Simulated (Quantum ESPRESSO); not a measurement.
# TlCl (Pm-3m): functionals and potentials for phonons, part 2 of 4

How much do the vibrations of TlCl (Pm-3m) move from one level of theory to another?

Quantum ESPRESSO 7.5; DFT LDA, scalar-relativistic, plane waves, PseudoDojo norm-conserving pseudopotentials.

So far. Step 2 (A probe with smearing): A gap of 1.9 eV opens on this mesh, so the crystal is taken as an insulator; the start stands at -3.2 GPa. Step 4 (Self-consistent run for the response): The cell stands at -0.022 GPa, close enough for phonons.

The database entry behind the starting cell differs from later determinations by our own check (0.1 to 0.3 % short, probably kX units), so it need not match the best structure at ambient conditions.

In doubt: a PseudoDojo file used here is known to give poor structures and forces (step 8), so the values of those runs are not to be relied on.

## 5. Zone-centre response

At q = 0 one unit cell holds all displacements; symmetry groups them into irreducible representations that are solved one by one. The response to a field gives ε∞ and the Born charges, which polar modes need.

Contents of ph.in:

```
phonons
&inputph
   prefix = 'x'
   outdir = './tmp'
   fildyn = 'g.dyn'
   tr2_ph = 1.0d-18
   epsil = .true.
/
0.000000000000 0.000000000000 0.000000000000
```

On the command line:

```console
> OMP_NUM_THREADS=1 mpirun -n 4 ph.x -nk 4 -in ph.in > ph.out
```

The log of the run:

```text
[banners, grids, parts of the stress and lines that vanish by symmetry left out]
[banner, memory and clock lines left out]
Program PHONON v.7.5

     ./tmp/x.save/

     IMPORTANT: XC functional enforced from input :
     Exchange-correlation= PW
                           (   1   4   0   0   0   0   0)
     Any further DFT definition will be discarded
     Please, verify this is what you really want

     G-vector sticks info

     Reading collected, re-writing distributed wavefunctions in ./tmp/

     Number and degeneracy of irreps per q-point
       N         xq(1)         xq(2)         xq(3)   N irreps
       1   0.000000000   0.000000000   0.000000000       2
        3   3

     Calculation of q =    0.0000000   0.0000000   0.0000000

     phonons

     bravais-lattice index     =            1
     lattice parameter (alat)  =       6.9788  a.u.
     unit-cell volume          =     339.8976 (a.u.)^3
     number of atoms/cell      =            2
     number of atomic types    =            2
     kinetic-energy cut-off    =      62.0000  Ry
     charge density cut-off    =     248.0000  Ry
     convergence threshold     =      1.0E-18
     beta                      =       0.7000
     number of iterations used =            4
     Exchange-correlation= PW
                           (   1   4   0   0   0   0   0)

     celldm(1)=    6.97883  celldm(2)=    0.00000  celldm(3)=    0.00000
     celldm(4)=    0.00000  celldm(5)=    0.00000  celldm(6)=    0.00000

     crystal axes: (cart. coord. in units of alat)
               a(1) = (  1.0000  0.0000  0.0000 )
               a(2) = (  0.0000  1.0000  0.0000 )
               a(3) = (  0.0000  0.0000  1.0000 )

     reciprocal axes: (cart. coord. in units 2 pi/alat)
               b(1) = (  1.0000  0.0000  0.0000 )
               b(2) = (  0.0000  1.0000  0.0000 )
               b(3) = (  0.0000  0.0000  1.0000 )

     Atoms inside the unit cell:

     Cartesian axes

     site n.  atom      mass           positions (alat units)
        1  Tl    204.3800   tau(    1) = (    0.00000    0.00000    0.00000  )
        2  Cl     35.4500   tau(    2) = (    0.50000    0.50000    0.50000  )

     Computing dynamical matrix for
                    q = (   0.0000000   0.0000000   0.0000000 )

     49 Sym.Ops. (with q -> -q+G )

     G cutoff =  305.9549  (  22335 G-vectors)     FFT grid: ( 36, 36, 36)
     number of k points=    20
                       cart. coord. in units 2pi/alat
        k(    1) = (   0.0000000   0.0000000   0.0000000), wk =   0.0092593
        k(    2) = (   0.0000000   0.0000000   0.1666667), wk =   0.0555556
        k(    3) = (   0.0000000   0.0000000   0.3333333), wk =   0.0555556
        [... further k-points left out ...]

     PseudoPot. # 1 for Tl read from file:
     ./pseudo/Tl.upf
     Pseudo is Norm-conserving + core correction, Zval = 13.0
     Using radial grid of 1936 points,  6 beta functions with:
                l(1) =   0
                l(2) =   0
                l(3) =   1
                l(4) =   1
                l(5) =   2
                l(6) =   2

     PseudoPot. # 2 for Cl read from file:
     ./pseudo/Cl.upf
     Pseudo is Norm-conserving + core correction, Zval =  7.0
     Using radial grid of 1016 points,  6 beta functions with:
                l(1) =   0
                l(2) =   0
                l(3) =   1
                l(4) =   1
                l(5) =   2
                l(6) =   2

     Mode symmetry, O_h (m-3m)  point group:

     Electric field:
     Dielectric constant
     Born effective charges as d Force / d E

     Atomic displacements:
     There are    2 irreducible representations

     Representation     1      3 modes -  To be done

     Representation     2      3 modes -  To be done

     Alpha used in Ewald sum =   2.4000

     Electric Fields Calculation

      iter #   1   av.it.:   7.3
      thresh= 1.000E-02 alpha_mix =  0.700 |ddv_scf|^2 =  6.189E-07

      iter #   2   av.it.:  13.0
      thresh= 7.867E-05 alpha_mix =  0.700 |ddv_scf|^2 =  4.643E-07

      iter #   3   av.it.:  12.1
      thresh= 6.814E-05 alpha_mix =  0.700 |ddv_scf|^2 =  3.734E-09

      iter #   4   av.it.:  12.0
      thresh= 6.111E-06 alpha_mix =  0.700 |ddv_scf|^2 =  7.847E-11

      iter #   5   av.it.:  12.2
      thresh= 8.858E-07 alpha_mix =  0.700 |ddv_scf|^2 =  8.333E-13

      iter #   6   av.it.:  12.1
      thresh= 9.129E-08 alpha_mix =  0.700 |ddv_scf|^2 =  5.628E-15

      iter #   7   av.it.:  12.3
      thresh= 7.502E-09 alpha_mix =  0.700 |ddv_scf|^2 =  1.081E-16

      iter #   8   av.it.:  12.4
      thresh= 1.040E-09 alpha_mix =  0.700 |ddv_scf|^2 =  8.478E-20

     End of electric fields calculation

          Dielectric constant in cartesian axis

          (       6.673642240       0.000000000       0.000000000 )
          (       0.000000000       6.673642240       0.000000000 )
          (       0.000000000       0.000000000       6.673642240 )

          Effective charges (d Force / dE) in cartesian axis without acoustic sum rule applied (asr)

           atom    1  Tl    Mean Z*:        2.13005
      Ex  (        2.13005        0.00000        0.00000 )
      Ey  (        0.00000        2.13005        0.00000 )
      Ez  (        0.00000        0.00000        2.13005 )
           atom    2  Cl    Mean Z*:       -2.15598
      Ex  (       -2.15598        0.00000        0.00000 )
      Ey  (        0.00000       -2.15598        0.00000 )
      Ez  (        0.00000        0.00000       -2.15598 )

          Effective charges Sum: Mean:       -0.02594
             -0.02594        0.00000        0.00000
              0.00000       -0.02594        0.00000
              0.00000        0.00000       -0.02594

          Effective charges (d Force / dE) in cartesian axis with asr applied:
           atom    1  Tl    Mean Z*:        2.14301
      E*x (        2.14301        0.00000        0.00000 )
      E*y (        0.00000        2.14301        0.00000 )
      E*z (        0.00000        0.00000        2.14301 )
           atom    2  Cl    Mean Z*:       -2.14301
      E*x (       -2.14301        0.00000        0.00000 )
      E*y (        0.00000       -2.14301        0.00000 )
      E*z (        0.00000        0.00000       -2.14301 )

     Representation #   1 modes #   1   2   3

     Self-consistent Calculation

      iter #   1   av.it.:   6.5
      thresh= 1.000E-02 alpha_mix =  0.700 |ddv_scf|^2 =  5.901E-07

      iter #   2   av.it.:  12.3
      thresh= 7.682E-05 alpha_mix =  0.700 |ddv_scf|^2 =  2.131E-07

      iter #   3   av.it.:  12.4
      thresh= 4.617E-05 alpha_mix =  0.700 |ddv_scf|^2 =  7.221E-09

      iter #   4   av.it.:  12.4
      thresh= 8.498E-06 alpha_mix =  0.700 |ddv_scf|^2 =  1.369E-10

      iter #   5   av.it.:  12.3
      thresh= 1.170E-06 alpha_mix =  0.700 |ddv_scf|^2 =  3.092E-12

      iter #   6   av.it.:  12.2
      thresh= 1.759E-07 alpha_mix =  0.700 |ddv_scf|^2 =  5.258E-15

[...]
End of self-consistent calculation

     Convergence has been achieved

     Representation #   2 modes #   4   5   6

     Self-consistent Calculation

[...]
iter #   2   av.it.:  12.7
      thresh= 2.000E-04 alpha_mix =  0.700 |ddv_scf|^2 =  3.387E-06

      iter #   3   av.it.:  12.1
      thresh= 1.840E-04 alpha_mix =  0.700 |ddv_scf|^2 =  1.568E-09

      iter #   4   av.it.:  12.2
      thresh= 3.959E-06 alpha_mix =  0.700 |ddv_scf|^2 =  1.334E-10

      iter #   5   av.it.:  12.7
      thresh= 1.155E-06 alpha_mix =  0.700 |ddv_scf|^2 =  5.024E-12

      iter #   6   av.it.:  12.3
      thresh= 2.241E-07 alpha_mix =  0.700 |ddv_scf|^2 =  1.547E-14

      iter #   7   av.it.:  12.4
      thresh= 1.244E-08 alpha_mix =  0.700 |ddv_scf|^2 =  4.443E-16

      iter #   8   av.it.:  12.2
      thresh= 2.108E-09 alpha_mix =  0.700 |ddv_scf|^2 =  8.579E-19

     End of self-consistent calculation

     Convergence has been achieved

     Number of q in the star =    1
     List of q in the star:
          1   0.000000000   0.000000000   0.000000000

          Dielectric constant in cartesian axis

          (       6.673642240       0.000000000       0.000000000 )
          (       0.000000000       6.673642240       0.000000000 )
          (       0.000000000       0.000000000       6.673642240 )

          Effective charges (d Force / dE) in cartesian axis without acoustic sum rule applied (asr)

           atom    1  Tl    Mean Z*:        2.13005
      Ex  (        2.13005        0.00000        0.00000 )
      Ey  (        0.00000        2.13005        0.00000 )
      Ez  (        0.00000        0.00000        2.13005 )
           atom    2  Cl    Mean Z*:       -2.15598
      Ex  (       -2.15598        0.00000        0.00000 )
      Ey  (        0.00000       -2.15598        0.00000 )
      Ez  (        0.00000        0.00000       -2.15598 )

          Effective charges Sum: Mean:       -0.02594
             -0.02594        0.00000        0.00000
              0.00000       -0.02594        0.00000
              0.00000        0.00000       -0.02594

          Effective charges (d Force / dE) in cartesian axis with asr applied:
           atom    1  Tl    Mean Z*:        2.14301
      E*x (        2.14301        0.00000        0.00000 )
      E*y (        0.00000        2.14301        0.00000 )
      E*z (        0.00000        0.00000        2.14301 )
           atom    2  Cl    Mean Z*:       -2.14301
      E*x (       -2.14301        0.00000        0.00000 )
      E*y (        0.00000       -2.14301        0.00000 )
      E*z (        0.00000        0.00000       -2.14301 )

     Diagonalizing the dynamical matrix

     q = (    0.000000000   0.000000000   0.000000000 )

 **************************************************************************
     freq (    1) =      -0.022355 [THz] =      -0.745678 [cm-1]
     freq (    2) =      -0.022355 [THz] =      -0.745678 [cm-1]
     freq (    3) =      -0.022355 [THz] =      -0.745678 [cm-1]
     freq (    4) =       1.944021 [THz] =      64.845571 [cm-1]
     freq (    5) =       1.944021 [THz] =      64.845571 [cm-1]
     freq (    6) =       1.944021 [THz] =      64.845571 [cm-1]
 **************************************************************************

     Mode symmetry, O_h (m-3m)  point group:

     freq (   1-   3) =         -0.7  [cm-1]   --> T_1u G_15  G_4- I
     freq (   4-   6) =         64.8  [cm-1]   --> T_1u G_15  G_4- I
```

Elapsed: 54 s, on 4 MPI ranks of Intel Xeon at 2.70GHz, shared host.

This step gave:

| Item | Value |
| --- | --- |
| miss of the charge sum rule | 0.02593 e |
| largest acoustic frequency at the zone centre before the sum rule | -0.75 cm⁻¹ |
| highest optical zone-centre mode (no LO-TO term) | 64.85 cm⁻¹ |
| lowest optical zone-centre mode | 64.85 cm⁻¹ |
| mean high-frequency dielectric constant | 6.674 |
| largest Born charge in size (third of the trace) | 2.156 e |

Born charge (rows field, columns displacement), before the sum rule (e), principal values of the symmetric part by kind of site:

```
atom  atoms with these values    low  middle   high   mean
 Tl1                        1   2.13    2.13   2.13   2.13
 Cl2                        1  -2.16   -2.16  -2.16  -2.16
```

In full for Cl2:

```
-2.16  0.00  0.00
 0.00 -2.16  0.00
 0.00  0.00 -2.16
```

High-frequency dielectric tensor:

```
6.67 0.00 0.00
0.00 6.67 0.00
0.00 0.00 6.67
```

The acoustic modes at Γ come out as far as 0.8 cm⁻¹ from zero, where they should vanish, a small numerical error; the Born charges miss their sum rule by 0.026 e, which is fair.

## 6. Modes with the sum rule

A rigid shift of the crystal must cost nothing, but grids and finite bases break this; the acoustic sum rule is imposed before the matrix is diagonalised again. With Born charges the intensities follow, and the static dielectric tensor.

Contents of dynmat.in:

```
&input
   fildyn = 'g.dyn'
   asr = 'simple'
   fileig = 'dynmat.eig'
   lperm = .true.
/
```

On the command line:

```console
> dynmat.x -in dynmat.in > dynmat.out
```

The log of the run:

```text
[banner, memory and clock lines left out]
Program DYNMAT v.7.5

     Reading Dynamical Matrix from file g.dyn
     ...Force constants read
     ...epsilon and Z* read
     A direction for q was not specified:TO-LO splitting will be absent

     Polarizability (A^3 units)
     multiply by 0.345875 for Clausius-Mossotti correction
        22.740687    0.000000    0.000000
         0.000000   22.740687    0.000000
         0.000000    0.000000   22.740687

     IR activities are in (D/A)^2/amu units

# mode   [cm-1]    [THz]      IR
    1     -0.00   -0.0000    0.0000
    2      0.00    0.0000    0.0000
    3      0.00    0.0000    0.0000
    4     64.86    1.9445    3.5073
    5     64.86    1.9445    3.5073
    6     64.86    1.9445    3.5073

Electronic dielectric permittivity tensor (relative, adimensional)
         6.673642    0.000000    0.000000
         0.000000    6.673642    0.000000
         0.000000    0.000000    6.673642

 ... with zone-center polar mode contributions
        41.976000    0.000000    0.000000
         0.000000   41.976000    0.000000
         0.000000    0.000000   41.976000
```

The job ended after 0.69 s (1 thread).

Read from the output:

```yaml
highest_optical_zone_centre_mode_no_lo_to_term: 64.86 cm⁻¹
lowest_optical_zone_centre_mode: 64.86 cm⁻¹
mean_static_dielectric_constant: 41.98
```

Unit eigenvectors of the mass-weighted matrix after the sum rule; no LO-TO term. The modes at Γ (shares of kinetic energy by element, %):

```
mode  frequency (cm⁻¹)  symmetry  Tl %  Cl %
   1               0.0  acoustic    85    15
   2               0.0  acoustic    85    15
   3               0.0  acoustic    85    15
   4              64.9       T1u    15    85
   5              64.9       T1u    15    85
   6              64.9       T1u    15    85
```

Displacements in mode 5 (64.9 cm⁻¹), the largest set to 1:
```
Tl1  0.00  0.00 -0.17
Cl2  0.00  0.00  1.00
```

Degenerate modes summed, no LO-TO term. Infrared lines, with heights relative to the strongest:

```
position (cm⁻¹)  lines merged  label  IR intensity, relative
             65             3    T1u                     100
```

Static dielectric tensor (ions relaxed, fixed cell):

```
41.98  0.00  0.00
 0.00 41.98  0.00
 0.00  0.00 41.98
```

The rule moves no optical mode by more than 0.1 cm⁻¹.

## 7. Modes along a direction of q (1 0 0)

A longitudinal polar mode sets up a macroscopic field that stiffens it; the term hangs on the direction from which q goes to zero.

Contents of dynmat.in:

```
&input
   fildyn = 'g.dyn'
   asr = 'simple'
   fileig = 'dynmat.eig'
   q(1) = 1.0
   q(2) = 0.0
   q(3) = 0.0
/
```

On the command line:

```console
> dynmat.x -in dynmat.in > dynmat.out
```

The log of the run:

```text
[banner, memory and clock lines left out]
Program DYNMAT v.7.5

     Reading Dynamical Matrix from file g.dyn
     ...Force constants read
     ...epsilon and Z* read

     Polarizability (A^3 units)
     multiply by 0.345875 for Clausius-Mossotti correction
        22.740687    0.000000    0.000000
         0.000000   22.740687    0.000000
         0.000000    0.000000   22.740687

     IR activities are in (D/A)^2/amu units

# mode   [cm-1]    [THz]      IR
    1     -0.00   -0.0000    0.0000
    2     -0.00   -0.0000    0.0000
    3      0.00    0.0000    0.0000
    4     64.86    1.9445    3.5073
    5     64.86    1.9445    3.5073
    6    162.67    4.8767    3.5073
```

Elapsed: 0.66 s, on 1 thread.

Numbers from this step:

* highest mode moved by the LO-TO term: 162.7 cm⁻¹

Zone-centre frequencies as printed; negative means imaginary. Modes:

```
mode  frequency (cm⁻¹)
   1                 0
   2                 0
   3                 0
   4             64.86
   5             64.86
   6             162.7
```

The field moves one mode, from 65 to 163 cm⁻¹; the others stay.

## 8. Relaxation, PBE, PseudoDojo NC

Each level has its own equilibrium cell, and frequencies belong to that cell.

The potential files change with the level, under the same file names as before.

This step: DFT PBE, scalar-relativistic, plane waves, PseudoDojo norm-conserving pseudopotentials (Quantum ESPRESSO 7.5).

Contents of relax.in:

```
&control
   calculation = 'vc-relax'
   prefix = 'x'
   outdir = './tmp'
   pseudo_dir = './pseudo'
   tprnfor = .true.
   tstress = .true.
   forc_conv_thr = 2.0d-05
   etot_conv_thr = 1.0d-07
   nstep = 40
/
&system
   ibrav = 1
   celldm(1) = 6.97883131
   nat = 2
   ntyp = 2
   ecutwfc = 72
   occupations = 'fixed'
   nbnd = 12
/
&electrons
   conv_thr = 1.0d-11
   mixing_beta = 0.7
   electron_maxstep = 100
/
&ions
/
&cell
   press_conv_thr = 0.2
/
ATOMIC_SPECIES
 Tl    204.3800  Tl.upf
 Cl     35.4500  Cl.upf
ATOMIC_POSITIONS crystal
 Tl     0.000000000   0.000000000   0.000000000
 Cl     0.500000000   0.500000000   0.500000000
K_POINTS automatic
 6 6 6 0 0 0
```

On the command line:

```console
> OMP_NUM_THREADS=1 mpirun -n 4 pw.x -nk 4 -in relax.in > relax.out
```

The log of the run:

```text
[banners, grids, parts of the stress and lines that vanish by symmetry left out]
[banner, memory and clock lines left out]
Program PWSCF v.7.5

[...]
kinetic-energy cutoff     =      72.0000  Ry
     charge density cutoff     =     288.0000  Ry
     scf convergence threshold =      1.0E-11
[...]
energy convergence thresh.=      1.0E-07
     force convergence thresh. =      2.0E-05
     press convergence thresh. =      2.0E-01
     Exchange-correlation= PBE
                           (   1   4   3   4   0   0   0)
[...]
48 Sym. Ops., with inversion, found
[...]
number of k points=    20
[...]
End of self-consistent calculation
[...]
highest occupied, lowest unoccupied level (ev):     7.0995    8.8688
!    total energy              =    -154.54641240 Ry
[...]
convergence has been achieved in  11 iterations
[...]
kinetic-energy cutoff     =      72.0000  Ry
     charge density cutoff     =     288.0000  Ry
     scf convergence threshold =      1.0E-13
[...]
press convergence thresh. =      2.0E-01
     Exchange-correlation= PBE
                           (   1   4   3   4   0   0   0)
[...]
48 Sym. Ops., with inversion, found
[...]
number of k points=    20
[...]
End of self-consistent calculation
[...]
highest occupied, lowest unoccupied level (ev):     4.7358    6.9372
!    total energy              =    -154.55580425 Ry
[...]
convergence has been achieved in  12 iterations
[...]
atom    1 type  1   force =     0.00000000    0.00000000    0.00000000
     atom    2 type  2   force =     0.00000000    0.00000000    0.00000000
     Total force =     0.000000     Total SCF correction =     0.000000
[...]
total   stress  (Ry/bohr**3)                   (kbar)     P=        0.06
[...]
XML data file, charge density, pseudopotentials, collected wavefunctions
```

Elapsed: 35 s, on 4 MPI ranks; 2.3 min of CPU time.

Relaxation path:

```
step  energy less that of the first step (eV)  largest force (eV/Å)  pressure (GPa)  volume (Å³)
   1                                   0.0000                0.0000            5.45        50.37
   2                                  -0.0424                0.0000            4.21        51.78
   3                                  -0.0780                0.0000            3.02        53.36
   4                                  -0.1122                0.0000            1.54        55.80
   5                                  -0.1271                0.0000            0.25        58.57
   6                                  -0.1276                0.0000            0.03        59.14
   7                                  -0.1276                0.0000            0.00        59.21
   8                                  -0.1276                0.0000            0.00        59.21
   9                                  -0.1278                0.0000            0.01        59.21
```

```
conventional cell, symmetrised  before  after   change
                         a (Å)   3.693  3.898   +5.5 %
                         b (Å)   3.693  3.898   +5.5 %
                         c (Å)   3.693  3.898   +5.5 %
              volume (Å³/atom)   25.18  29.60  +17.6 %
```

Final coordinates:

```
CELL_PARAMETERS angstrom
3.89760 0.00000 0.00000
0.00000 3.89760 0.00000
0.00000 0.00000 3.89760
ATOMIC_POSITIONS crystal
Tl 0.00000 0.00000 0.00000
Cl 0.50000 0.50000 0.50000
```

Numbers from this step:

- volume per atom: 29.60 Å³
- pressure: 0.006000 GPa
- gap on the k-mesh: 2.201 eV

The volume changes by +17.6 % from the cell with which this run began.

[end of part 2 of 4]

[Host names and launcher messages were left out of these logs when they were recorded.]

[Logs are printed without paths, hosts, clocks, repeated set-up lines and the standing remarks that a program may print on its own settings, such as how far it seeks lower states.]

[Hosts, paths, dates, database ids (printed as entryN), source tags and the programs' standing remarks are cut or masked in the printed files.]
